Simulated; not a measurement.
## TePdS (model structure): what the settings do to the optical spectrum

How far do the settings move the optical read-outs of TePdS (model structure)? The structure is a model built here, which may or may not match a known phase.

Main program and level: unnamed code; DFT, PBE, plane-wave PAW, default files, scalar-relativistic, independent-particle optical response without local fields.

## 1. Starting point

The cell holds 3 atoms: 1 Te, 1 Pd and 1 S. Its edges and angles: a = 3.794 Å, b = 3.794 Å, c = 28.949 Å, α = 90.0°, β = 90.0°, γ = 120.0°. All Se replaced by S in a single layer of TePdSe. Vacuum lies along c. The height across the vacuum is the one that the program set for its solve, not the one typed.

## 2. Relaxation

The structure was built or cut out here, so it is relaxed before any spectrum is computed.

This step: DFT, PBE, plane-wave PAW, default files, scalar-relativistic, relaxation.

input.yaml

```yaml
crystal:
  lattice:
    - [3.7938896, 0.0, 0.0]
    - [-1.8969448, 3.28560478, 0.0]
    - [0.0, 0.0, 18.66527267]
  atoms:
    - { symbol: Te, position: [0.66666667, 0.33333333, 0.56896872] }
    - { symbol: Pd, position: [0.0, 0.0, 0.49652134] }
    - { symbol: S, position: [0.33333333, 0.66666667, 0.43103128] }
  periodic: [true, true, false]
kpoints:
  mp_grid: { grid: [8, 8, 1] }
scf:
  occupations: { method: fermi_dirac, width: 0.05 }
hamiltonian:
  xc: pbe
  pseudopotentials: { kind: paw }
output:
  forces: true
  stress: true
relax:
  f_tol: 0.02
  max_steps: 50
  cell: {}
```

Started as:

```bash
$ dft run input.yaml --threads 4 --pin off --max-ram 8192MiB --backend cpu --events-out ev --progress --plain --runs-dir out
```

Numbers of over 12 decimals in the logs are rounded to 6 here.

The program printed:

```text
[...]
F+E_penalty+E_count = -14855.31166111 eV   max|allowed force component| = 5.732e-4 eV/Å   (the final SCF, on the basis selected at the relaxed cell)
  cell:  # Å, volume = 361.8764 Å³
    - [3.799233, 0.0, 0]
    - [-1.899617, 3.290233, 0]
    - [0, 0, 28.949280]
  atoms:
    - { symbol: Te, position: [0.666667, 0.333333, 0.368493] }
    - { symbol: Pd, position: [1.6851954066809976e-18, 0, 0.318413] }
    - { symbol: S, position: [0.333333, 0.666667, 0.277988] }
[key lines of the parts left out:]
SCF converged after 8 iterations
Free energy (F): -14855.311661 eV
Fermi energy:    -5.182172 eV
P = ½ c Tr σ = 0.0011 N/m
```

Elapsed: 7 s, on 4 threads of Intel Xeon 6975P-C (Granite Rapids), shared host; peak memory 0.73 GiB; 25 s of CPU time.

With the open boundary the program solves in a cell lengthened to 28.9 Å along the normal; volumes below are of that cell.

Step by step:

```
step  energy less that of the first step (eV)  largest force component (eV/Å)  volume (Å³)
   1                                   0.0000                          1.0352       360.86
   2                                  -0.0207                          0.5689       363.90
   3                                  -0.0441                          0.1327       362.77
   4                                  -0.0451                          0.0246       361.67
   5                                  -0.0451                          0.0007       361.88
  6*                                  -0.0451                          0.0006       361.88
```

Relaxation steps marked * repeat the geometry before them on a plane-wave basis chosen anew for their cell, so energy and pressure can jump there.

The run keeps the 6 symmetry operations that it works with, so distortions that break them were not tested.

```
cell as run  before  after  change
      a (Å)   3.794  3.799  +0.1 %
      b (Å)   3.794  3.799  +0.1 %
```

The atoms that moved most (Å, along periodic axes as changes of fractional coordinates times the final cell, across vacuum about the mean position):

```
atom     dx     dy      dz  length
 Pd2  0.000  0.000  -0.050   0.050
 Te1  0.000  0.000   0.048   0.048
```

Final coordinates:

```
Te Pd S
1.0
     3.79923    0.00000    0.00000
    -1.89962    3.29023    0.00000
     0.00000    0.00000   28.94928
Te Pd S
1 1 1
Direct
  0.66667 0.33333 0.36849
  0.00000 0.00000 0.31841
  0.33333 0.66667 0.27799
```

The relaxation ends with a largest force component of 5.7e-4 eV/Å.

## 3. Spectrum

With the density converged, the vertical transitions are summed over the zone.

This step: DFT, PBE, plane-wave PAW, default files, scalar-relativistic, independent-particle optical response without local fields.

input.yaml

```yaml
crystal:
  lattice:
    - [3.7992332401, 0.0, 0.0]
    - [-1.8996166201, 3.2902325009, 0.0]
    - [0.0, 0.0, 28.949279858]
  atoms:
    - { symbol: Te, position: [0.6666666667, 0.3333333333, 0.3684928158] }
    - { symbol: Pd, position: [0.0, 0.0, 0.3184132526] }
    - { symbol: S, position: [0.3333333333, 0.6666666667, 0.27798767] }
  periodic: [true, true, false]
kpoints:
  mp_grid: { grid: [8, 8, 1] }
scf:
  occupations: { method: fixed }
hamiltonian:
  xc: pbe
  pseudopotentials: { kind: paw }
output:
  optics:
    e_range: [0, 10]
    de: 0.05
    sigma: 0.1
    nscf_kmesh: { grid: [15, 15, 1] }
    bands: { spectra_wanted_up_to: 10 }
```

The program printed:

```text
[...]
Crystal: 3 atoms, lattice volume = 361.876 Å³
Basis set: ecut = 420 eV, 7093 PW (Γ)
Bands: 24, of which v1, the nominal top of the filled ones, is band 20 counted from 1 (19 counted from 0)
[...]
k-points: 10 of 64 (time reversal used)
[...]
SCF 1 converged in 15 iterations: F = -14855.311607 eV  dr2 = 9.72e-12
[...]
SCF converged after 15 iterations
Free energy (F): -14855.311607 eV
[...]
Fermi energy:    -5.425290 eV
[...]
(head of the table of spectra)
# eps_inf(xx yy zz) = 7.977237 7.977237 2.942693
# eps_inf_bands = all
# eps_inf_summed_bands(xx yy zz) = 7.932109 7.932109 2.893593
# eps_inf_completed(xx yy zz) = 7.977237 7.977237 2.942693
# k_sum = mesh_cells
# eps2_relative_error = 0.0016
# eps_inf_relative_error = 0.0039
# f_sum_n_eff(xx yy zz) = 17.340233 17.340233 16.851008 of n_electrons = 40.000000
# f_sum_n_eff_momentum_only(xx yy zz) = 14.738291 14.738291 14.408678
# n_bands = 51
# n_bands_set_by = photon_energy
# valid_up_to_ev = 14.764367
# evaluated_top_ev = 103.050000
# all_electron_strengths = true
# band_completion = completed
# lanczos_steps = 9
# wanted_up_to_ev = 10.000000
# change_inside_cells = 0.0008 (estimated)
```

Wall time 21 s (4 threads); peak memory 1.4 GiB; 81 s of CPU time.

This step gave:

```
static polarisability along x                         : 16.07 Å
onset (0.5 % absorbance, or the direct gap if higher) : 0.8221 eV
strongest absorbance peak                             : 1.188 eV
peak absorbance                                       : 15.51 %
least direct gap on the mesh                          : 0.8221 eV
bands summed                                          : 51
spectra valid up to                                   : 14.76 eV
program's estimate of the k-sum error in Im epsilon   : 0.16 %
electrons in the f-sum                                : 17.34
```

The absorbance of the free sheet, E ∥ x or y has structure finer than the step of the table below, so its rows give means over 0.25 eV, whole bins alone (the curve runs from 0 to 10 eV). Peaks (eV: height): 1.200: 15.5, 2.200: 13.9, 4.200: 6.47, 6.300: 11.9, 7.350: 12.4, 9.250: 8.90.

Absorbance of the free sheet, E ∥ x or y against photon energy; means over each step:

```
photon energy (eV)  absorbance of the free sheet, E ∥ x or y (%)
              0.25                                             0
              0.50                                        0.0249
              0.75                                          4.93
              1.00                                          13.1
              1.25                                          14.8
              1.50                                          13.2
              1.75                                          10.7
              2.00                                          9.60
              2.25                                          12.9
              2.50                                          12.7
              2.75                                          11.2
              3.00                                          7.57
              3.25                                          6.65
              3.50                                          5.05
              3.75                                          4.87
              4.00                                          5.28
              4.25                                          5.73
              4.50                                          3.89
              4.75                                          4.54
              5.00                                          3.97
              5.25                                          4.41
              5.50                                          4.51
              5.75                                          6.46
              6.00                                          7.00
              6.25                                          10.9
              6.50                                          10.1
              6.75                                          9.03
              7.00                                          9.22
              7.25                                          10.6
              7.50                                          10.6
              7.75                                          7.71
              8.00                                          6.59
              8.25                                          6.38
              8.50                                          6.29
              8.75                                          7.72
              9.00                                          7.82
              9.25                                          8.76
              9.50                                          8.51
              9.75                                          8.17
```

## 4. Sum at the mesh points, 14×14×1

How good is the plain sum over mesh points?

input.yaml, as its differences from that of step 3:

```diff
@@ -22,3 +22,4 @@
     sigma: 0.1
-    nscf_kmesh: { grid: [15, 15, 1] }
+    nscf_kmesh: { grid: [14, 14, 1] }
+    kdotp_interpolation: "off"
     bands: { spectra_wanted_up_to: 10 }
```

The program printed:

```text
[...]
Crystal: 3 atoms, lattice volume = 361.876 Å³
Basis set: ecut = 420 eV, 7093 PW (Γ)
Bands: 24, of which v1, the nominal top of the filled ones, is band 20 counted from 1 (19 counted from 0)
[...]
k-points: 10 of 64 (time reversal used)
[...]
SCF 1 converged in 15 iterations: F = -14855.311607 eV  dr2 = 9.72e-12
[...]
SCF converged after 15 iterations
Free energy (F): -14855.311607 eV
[...]
Fermi energy:    -5.425290 eV
[...]
(head of the table of spectra)
# eps_inf(xx yy zz) = 8.077529 8.077529 2.942913
# eps_inf_bands = all
# eps_inf_summed_bands(xx yy zz) = 8.032383 8.032383 2.893650
# eps_inf_completed(xx yy zz) = 8.077529 8.077529 2.942913
# k_sum = mesh_points (output.optics.kdotp_interpolation: off)
# eps_inf_relative_error = 0.0241
# f_sum_n_eff(xx yy zz) = 17.352676 17.352676 16.846695 of n_electrons = 40.000000
# f_sum_n_eff_momentum_only(xx yy zz) = 14.745880 14.745880 14.401693
# n_bands = 51
# n_bands_set_by = photon_energy
# valid_up_to_ev = 14.841338
# evaluated_top_ev = 103.000000
# all_electron_strengths = true
# band_completion = completed
# lanczos_steps = 9
# wanted_up_to_ev = 10.000000
```

Elapsed: 13 s, on 4 threads; peak memory 1 GiB.

Read-outs, printed or worked out from the files:

| Quantity | Value |
| --- | --- |
| static polarisability along x | 16.30 Å |
| least direct gap on the mesh | 0.7880 eV |
| spectra valid up to | 14.84 eV |
| electrons in the f-sum | 17.35 |

The sum runs over mesh points 0.14 Å⁻¹ apart with no interpolation, so peaks are partly noise of the mesh and static values carry its error.

The absorbance of the free sheet has structure finer than the step of the table below, so its rows give means over 0.25 eV, whole bins alone (the curve runs from 0 to 10 eV). Peaks (eV: height): base run 1.200: 15.5, 2.200: 13.9, 4.200: 6.47, 6.300: 11.9, 7.350: 12.4, 9.250: 8.90; sum at the mesh points, 14×14×1 1.050: 15.6, 1.550: 16.5, 2.200: 13.7, 6.250: 11.8, 6.900: 11.9, 7.450: 12.6, 9.550: 10.00.

The runs together. The absorbance of the free sheet by photon energy; means over each step:

```
photon energy (eV)  base run (%)  sum at the mesh points, 14×14×1 (%)
              0.25             0                                    0
              0.50        0.0249                               0.0755
              0.75          4.93                                 5.24
              1.00          13.1                                 13.7
              1.25          14.8                                 13.5
              1.50          13.2                                 14.8
              1.75          10.7                                 9.29
              2.00          9.60                                 10.1
              2.25          12.9                                 12.8
              2.50          12.7                                 12.5
              2.75          11.2                                 11.6
              3.00          7.57                                 7.56
              3.25          6.65                                 6.22
              3.50          5.05                                 5.68
              3.75          4.87                                 4.28
              4.00          5.28                                 5.59
              4.25          5.73                                 5.60
              4.50          3.89                                 3.99
              4.75          4.54                                 4.43
              5.00          3.97                                 4.15
              5.25          4.41                                 4.24
              5.50          4.51                                 4.66
              5.75          6.46                                 6.27
              6.00          7.00                                 7.19
              6.25          10.9                                 10.6
              6.50          10.1                                 10.2
              6.75          9.03                                 9.24
              7.00          9.22                                 9.49
              7.25          10.6                                 9.50
              7.50          10.6                                 11.2
              7.75          7.71                                 8.33
              8.00          6.59                                 5.77
              8.25          6.38                                 6.53
              8.50          6.29                                 6.28
              8.75          7.72                                 7.77
              9.00          7.82                                 8.26
              9.25          8.76                                 7.57
              9.50          8.51                                 9.06
              9.75          8.17                                 8.75
```

The static polarisability goes from 16.1 to 16.3 Å and the least direct gap goes from 0.822 to 0.788 eV, in 61 % of the base run's time.

## 5. Results

- static polarisability along x: 16.1 Å
- onset (0.5 % absorbance, or the direct gap if higher): 0.822 eV
- strongest absorbance peak: 1.19 eV
- peak absorbance: 15.5 %

What this shows: The static polarisability moves in “sum at the mesh points, 14×14×1” (+1 %). Lines 0.1 eV wide carry a tail of absorption under the direct gap, past the threshold already at 0.66 eV. Excitons and phonon-assisted transitions are missing, and so are local fields; PBE gaps are as a rule too small, which pulls the onset down and the polarisability up. In the base run ε includes the program's bounded estimate of what the bands above those summed add. Spin-orbit coupling is left out although heavy atoms are present. In the base run the cell is 28.9 Å high, and the in-plane polarisability is (ε − 1) times that height over 4π; a run in another cell uses its own height.

[Logs are printed without paths, hosts, clocks, repeated set-up lines and the standing remarks that a program may print on its own settings, such as how far it seeks lower states.]

[Hosts, paths, dates, database ids (printed as entryN), source tags and the programs' standing remarks are cut or masked in the printed files.]
